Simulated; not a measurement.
**Formation energy and levels of the substitutional impurity P_Ga in GaN (P6_3mc)**

Wanted: the transition levels of a substitutional impurity in GaN (P6_3mc), from a cell of 72 host atoms with 1 Ga taken out and 1 P put in.

Method: place-levels on r2SCAN runs: charge-transition levels and formation energies with image-charge correction and potential alignment at the atomic sites; PAW set soft_1.

**Measured values to reproduce.**

“Thermoelectric Properties of GaN with Carrier Concentration Modulation: An Experimental and Theoretical Investigation” (2020, arxiv:2008.11387) quotes from earlier work for GaN, wurtzite (bulk crystal): band gap (direct gap at Gamma, literature experimental value) 3.4 eV [Rounded literature gap quoted in passing in the theory part; sample, method and …].

**1. Set-up**

The cell holds 72 atoms: 35 Ga, 36 N and 1 P. Cell: a = 9.550 Å, b = 9.550 Å, c = 10.368 Å, α = 90.0°, β = 90.0°, γ = 120.0°. It derives from GaN (space group P6_3mc). Nearest the centre at fractional (0.444, 0.556, 0.500): P34 at 0.00 Å, N11 at 1.95 Å, N43 at 1.95 Å, N35 at 1.95 Å, N40 at 1.95 Å, Ga9 at 3.18 Å, Ga13 at 3.18 Å, Ga41 at 3.18 Å.

Coordinates:

```xyz
72
Lattice="9.5498 0.0000 0.0000 -4.7749 8.2704 0.0000 0.0000 0.0000 10.3677" Properties=species:S:1:pos:R:3 pbc="T T T"
Ga    1.5916    0.9189    2.5873
Ga    0.0000    1.8379    5.1792
N     1.5916    0.9189    4.5405
N     0.0000    1.8379    1.9486
Ga    1.5916    0.9189    7.7711
Ga    0.0000    1.8379   10.3630
N     1.5916    0.9189    9.7243
N     0.0000    1.8379    7.1324
Ga    0.0000    3.6757    2.5873
Ga   -1.5916    4.5947    5.1792
N     0.0000    3.6757    4.5405
N    -1.5916    4.5947    1.9486
Ga    0.0000    3.6757    7.7711
Ga   -1.5916    4.5947   10.3630
N     0.0000    3.6757    9.7243
N    -1.5916    4.5947    7.1324
Ga   -1.5916    6.4325    2.5873
Ga   -3.1833    7.3515    5.1792
N    -1.5916    6.4325    4.5405
N    -3.1833    7.3515    1.9486
Ga   -1.5916    6.4325    7.7711
Ga   -3.1833    7.3515   10.3630
N    -1.5916    6.4325    9.7243
N    -3.1833    7.3515    7.1324
Ga    4.7749    0.9189    2.5873
Ga    3.1833    1.8379    5.1792
N     4.7749    0.9189    4.5405
N     3.1833    1.8379    1.9486
Ga    4.7749    0.9189    7.7711
Ga    3.1833    1.8379   10.3630
N     4.7749    0.9189    9.7243
N     3.1833    1.8379    7.1324
Ga    3.1833    3.6757    2.5873
P     1.5916    4.5947    5.1792
N     3.1833    3.6757    4.5405
N     1.5916    4.5947    1.9486
Ga    3.1833    3.6757    7.7711
Ga    1.5916    4.5947   10.3630
N     3.1833    3.6757    9.7243
N     1.5916    4.5947    7.1324
Ga    1.5916    6.4325    2.5873
Ga    0.0000    7.3515    5.1792
N     1.5916    6.4325    4.5405
N     0.0000    7.3515    1.9486
Ga    1.5916    6.4325    7.7711
Ga    0.0000    7.3515   10.3630
N     1.5916    6.4325    9.7243
N     0.0000    7.3515    7.1324
Ga    7.9582    0.9189    2.5873
Ga    6.3665    1.8379    5.1792
N     7.9582    0.9189    4.5405
N     6.3665    1.8379    1.9486
Ga    7.9582    0.9189    7.7711
Ga    6.3665    1.8379   10.3630
N     7.9582    0.9189    9.7243
N     6.3665    1.8379    7.1324
Ga    6.3665    3.6757    2.5873
Ga    4.7749    4.5947    5.1792
N     6.3665    3.6757    4.5405
N     4.7749    4.5947    1.9486
Ga    6.3665    3.6757    7.7711
Ga    4.7749    4.5947   10.3630
N     6.3665    3.6757    9.7243
N     4.7749    4.5947    7.1324
Ga    4.7749    6.4325    2.5873
Ga    3.1833    7.3515    5.1792
N     4.7749    6.4325    4.5405
N     3.1833    7.3515    1.9486
Ga    4.7749    6.4325    7.7711
Ga    3.1833    7.3515   10.3630
N     4.7749    6.4325    9.7243
N     3.1833    7.3515    7.1324
```

The host's dielectric constants go in as inputs: (5.83, 5.83, 6.02) for the electrons alone, (10.10, 10.10, 11.19) with the ions, computed on the host (DFPT, PBEsol, on the r2SCAN cell), and a cell off the functional's own equilibrium shifts the ionic part.

The cell's shortest repeat is 9.5 Å.

**2. What was run first**

A transition level is the Fermi level at which two charge states cost the same, so each charge needs its own total energy, at its own relaxed structure.

Random displacements of about 0.05 Å break the site symmetry at the start, so that the relaxation can reach a distorted minimum if there is one. Forces are taken at one point at (¼, ¼, ¼). The cell holds 1 electron more than the neutral one, with a uniform background that keeps it neutral on the whole. The electron count is odd, so at least one spin is unpaired; this run locks the moment at 1 μB.

The sampling was tested on the host first: at the k-points planned (1x1x1 shifted 0.25 0.25 0.25) its energy lies -0.023 eV an atom from the dense-mesh value, a large miss, so this sampling is coarse for the host.

One of the inputs; charge, spin and start change from state to state.

File qm1_M1.relax/input.yaml:

```yaml
crystal:
  lattice:
    - [9.54981763, 0.0, 0.0]
    - [-4.77490882, 8.27038467, 0.0]
    - [0.0, 0.0, 10.36766323]
  atoms:
    - { symbol: Ga, position: [0.22222222, 0.11111111, 0.24955312] }
    - { symbol: Ga, position: [0.11111111, 0.22222222, 0.49955312] }
    - { symbol: "N", position: [0.22222222, 0.11111111, 0.43794688] }
    - { symbol: "N", position: [0.11111111, 0.22222222, 0.18794688] }
    - { symbol: Ga, position: [0.22222222, 0.11111111, 0.74955312] }
    - { symbol: Ga, position: [0.11111111, 0.22222222, 0.99955312] }
    - { symbol: "N", position: [0.22222222, 0.11111111, 0.93794688] }
    - { symbol: "N", position: [0.11111111, 0.22222222, 0.68794688] }
    - { symbol: Ga, position: [0.22222222, 0.44444444, 0.24955312] }
    - { symbol: Ga, position: [0.11111111, 0.55555556, 0.49955312] }
    - { symbol: "N", position: [0.22222222, 0.44444444, 0.43794688] }
    - { symbol: "N", position: [0.11111111, 0.55555556, 0.18794688] }
    - { symbol: Ga, position: [0.22222222, 0.44444444, 0.74955312] }
    - { symbol: Ga, position: [0.11111111, 0.55555556, 0.99955312] }
    - { symbol: "N", position: [0.22222222, 0.44444444, 0.93794688] }
    - { symbol: "N", position: [0.11111111, 0.55555556, 0.68794688] }
    - { symbol: Ga, position: [0.22222222, 0.77777778, 0.24955312] }
    - { symbol: Ga, position: [0.11111111, 0.88888889, 0.49955312] }
    - { symbol: "N", position: [0.22222222, 0.77777778, 0.43794688] }
    - { symbol: "N", position: [0.11111111, 0.88888889, 0.18794688] }
    - { symbol: Ga, position: [0.22222222, 0.77777778, 0.74955312] }
    - { symbol: Ga, position: [0.11111111, 0.88888889, 0.99955312] }
    - { symbol: "N", position: [0.22222222, 0.77777778, 0.93794688] }
    - { symbol: "N", position: [0.11111111, 0.88888889, 0.68794688] }
    - { symbol: Ga, position: [0.55555556, 0.11111111, 0.24955312] }
    - { symbol: Ga, position: [0.44444444, 0.22222222, 0.49955312] }
    - { symbol: "N", position: [0.55555556, 0.11111111, 0.43794688] }
    - { symbol: "N", position: [0.44444444, 0.22222222, 0.18794688] }
    - { symbol: Ga, position: [0.55555556, 0.11111111, 0.74955312] }
    - { symbol: Ga, position: [0.44444444, 0.22222222, 0.99955312] }
    - { symbol: "N", position: [0.55555556, 0.11111111, 0.93794688] }
    - { symbol: "N", position: [0.44444444, 0.22222222, 0.68794688] }
    - { symbol: Ga, position: [0.55555556, 0.44444444, 0.24955312] }
    - { symbol: P, position: [0.44444444, 0.55555556, 0.49955312] }
    - { symbol: "N", position: [0.55555556, 0.44444444, 0.43794688] }
    - { symbol: "N", position: [0.44444444, 0.55555556, 0.18794688] }
    - { symbol: Ga, position: [0.55555556, 0.44444444, 0.74955312] }
    - { symbol: Ga, position: [0.44444444, 0.55555556, 0.99955312] }
    - { symbol: "N", position: [0.55555556, 0.44444444, 0.93794688] }
    - { symbol: "N", position: [0.44444444, 0.55555556, 0.68794688] }
    - { symbol: Ga, position: [0.55555556, 0.77777778, 0.24955312] }
    - { symbol: Ga, position: [0.44444444, 0.88888889, 0.49955312] }
    - { symbol: "N", position: [0.55555556, 0.77777778, 0.43794688] }
    - { symbol: "N", position: [0.44444444, 0.88888889, 0.18794688] }
    - { symbol: Ga, position: [0.55555556, 0.77777778, 0.74955312] }
    - { symbol: Ga, position: [0.44444444, 0.88888889, 0.99955312] }
    - { symbol: "N", position: [0.55555556, 0.77777778, 0.93794688] }
    - { symbol: "N", position: [0.44444444, 0.88888889, 0.68794688] }
    - { symbol: Ga, position: [0.88888889, 0.11111111, 0.24955312] }
    - { symbol: Ga, position: [0.77777778, 0.22222222, 0.49955312] }
    - { symbol: "N", position: [0.88888889, 0.11111111, 0.43794688] }
    - { symbol: "N", position: [0.77777778, 0.22222222, 0.18794688] }
    - { symbol: Ga, position: [0.88888889, 0.11111111, 0.74955312] }
    - { symbol: Ga, position: [0.77777778, 0.22222222, 0.99955312] }
    - { symbol: "N", position: [0.88888889, 0.11111111, 0.93794688] }
    - { symbol: "N", position: [0.77777778, 0.22222222, 0.68794688] }
    - { symbol: Ga, position: [0.88888889, 0.44444444, 0.24955312] }
    - { symbol: Ga, position: [0.77777778, 0.55555556, 0.49955312] }
    - { symbol: "N", position: [0.88888889, 0.44444444, 0.43794688] }
    - { symbol: "N", position: [0.77777778, 0.55555556, 0.18794688] }
    - { symbol: Ga, position: [0.88888889, 0.44444444, 0.74955312] }
    - { symbol: Ga, position: [0.77777778, 0.55555556, 0.99955312] }
    - { symbol: "N", position: [0.88888889, 0.44444444, 0.93794688] }
    - { symbol: "N", position: [0.77777778, 0.55555556, 0.68794688] }
    - { symbol: Ga, position: [0.88888889, 0.77777778, 0.24955312] }
    - { symbol: Ga, position: [0.77777778, 0.88888889, 0.49955312] }
    - { symbol: "N", position: [0.88888889, 0.77777778, 0.43794688] }
    - { symbol: "N", position: [0.77777778, 0.88888889, 0.18794688] }
    - { symbol: Ga, position: [0.88888889, 0.77777778, 0.74955312] }
    - { symbol: Ga, position: [0.77777778, 0.88888889, 0.99955312] }
    - { symbol: "N", position: [0.88888889, 0.77777778, 0.93794688] }
    - { symbol: "N", position: [0.77777778, 0.88888889, 0.68794688] }
  host:
    repeats: [3, 3, 2]
    atoms:
      - { symbol: Ga, position: [0.66666667, 0.33333333, 0.49910624] }
      - { symbol: Ga, position: [0.33333333, 0.66666667, 0.99910624] }
      - { symbol: "N", position: [0.66666667, 0.33333333, 0.87589376] }
      - { symbol: "N", position: [0.33333333, 0.66666667, 0.37589376] }
total_charge: -1
basis:
  ecutwfc: 500
  xc_grid: 2
hamiltonian:
  xc: r2scan
  pseudopotentials: { kind: paw, paw: { folder: soft_1 } }
kpoints:
  mp_grid: { grid: [1, 1, 1], shift: [0.25, 0.25, 0.25] }
magnetization:
  spin_polarized: true
  initial_magnetization: 1
  spin_locking: { lock_magnetization: hard }
scf:
  occupations: { method: fixed }
  max_iter: 80
output:
  forces: true
  charged_corrections:
    epsilon: [5.83, 5.83, 6.02]
    static_epsilon: [10.1, 10.1, 11.19]
    defect_position: [0.444444, 0.555556, 0.499553]
relax:
  f_tol: 0.02
  max_steps: 80
  random_displacement: { amplitude: 0.05, seed: 3166 }
checkpoint:
  write: "../qm1_M1.relax.run"
  compress: false
  write_wavefunctions: true
  write_every: 100000
```

On the command line:

```bash
$ dft run input.yaml --threads 8 --pin off --max-ram 15073MiB --backend cpu --events-out ev --progress --plain --runs-dir out
```

Defect states can disperse in a cell of this size, so the energy is taken again at a 2×2×2 shifted mesh, on the relaxed structure.

The run of this state that the levels use, under r2SCAN:

File qm1_M1.point/input.yaml:

```yaml
crystal:
  checkpoint: "../qm1_M1.relax.run"
  host: checkpoint
total_charge: -1
basis:
  ecutwfc: 500
  xc_grid: 2
hamiltonian:
  xc: r2scan
  pseudopotentials: { kind: paw, paw: { folder: soft_1 } }
kpoints:
  mp_grid: { grid: [2, 2, 2], shift: [0.5, 0.5, 0.5] }
magnetization:
  spin_polarized: true
  initial_magnetization: 1
  spin_locking: { lock_magnetization: hard }
scf:
  occupations: { method: fermi_dirac, width: 0.01 }
  max_iter: 80
output:
  forces: true
  eigenvalues: true
  charged_corrections:
    epsilon: [5.83, 5.83, 6.02]
    static_epsilon: [10.1, 10.1, 11.19]
    defect_position: [0.444444, 0.555556, 0.499553]
  eigenstates: { localisation: true }
  populations: true
  efg: {}
checkpoint:
  read: "../qm1_M1.relax.run"
  write: "../qm1_M1.point.run"
  compress: false
  write_wavefunctions: false
  write_every: 100000
```

Relaxations under r2SCAN at one point at (¼, ¼, ¼); times on 8 threads of Arm Neoverse V2, shared host:

```csv
charge,moment (μB),occupations,outcome,steps,largest displacement against the far atoms (Å),time
−1,1,fixed,converged,19,0.79,10 min
0,0,fixed,converged,15,0.81,3.2 min
+1,1,fixed,converged,11,0.29,6.5 min
+2,0,fixed,converged,7,0.25,1.8 min
```

Single points under r2SCAN at a 2×2×2 shifted mesh; times on 8 threads of Arm Neoverse V2, shared host:

```csv
charge,moment (μB),occupations,outcome,time
−1,1,fermi-dirac,converged,3.9 min
0,0,fermi-dirac,converged,97 s
+1,1,fermi-dirac,converged,3.9 min
+2,0,fermi-dirac,converged,1.7 min
```

Distances (Å) from P34 to the nearest atoms after relaxation with r2SCAN:

```csv
charge,moment (μB),1.,2.,3.,4.,5.,6.
−1,1,N 1.80,N 1.80,N 2.55,N 2.70,Ga 2.80,Ga 2.80
0,0,N 1.79,N 1.79,N 1.80,N 2.84,Ga 3.15,Ga 3.16
+1,1,N 1.74,N 1.74,N 1.75,N 2.32,Ga 3.12,Ga 3.14
+2,0,N 1.70,N 1.70,N 1.70,N 1.71,Ga 3.17,Ga 3.17
```

(Part 1 of 2 ends here.)

[Logs are printed without paths, hosts, clocks, repeated set-up lines and the standing remarks that a program may print on its own settings, such as how far it seeks lower states.]

[Hosts, paths, dates, database ids (printed as entryN), source tags and the programs' standing remarks are cut or masked in the printed files.]

[Where a table of states has a column of steps, it counts the stored structures, which are thinned; the runs took as many ionic steps or more.]

[A defect's name tells the site on which it was built; relaxed atoms can leave that site.]

[For some hosts the program warned that the k-mesh of the response run may be too coarse for force constants and the static dielectric constant; such warnings are not shown here.]
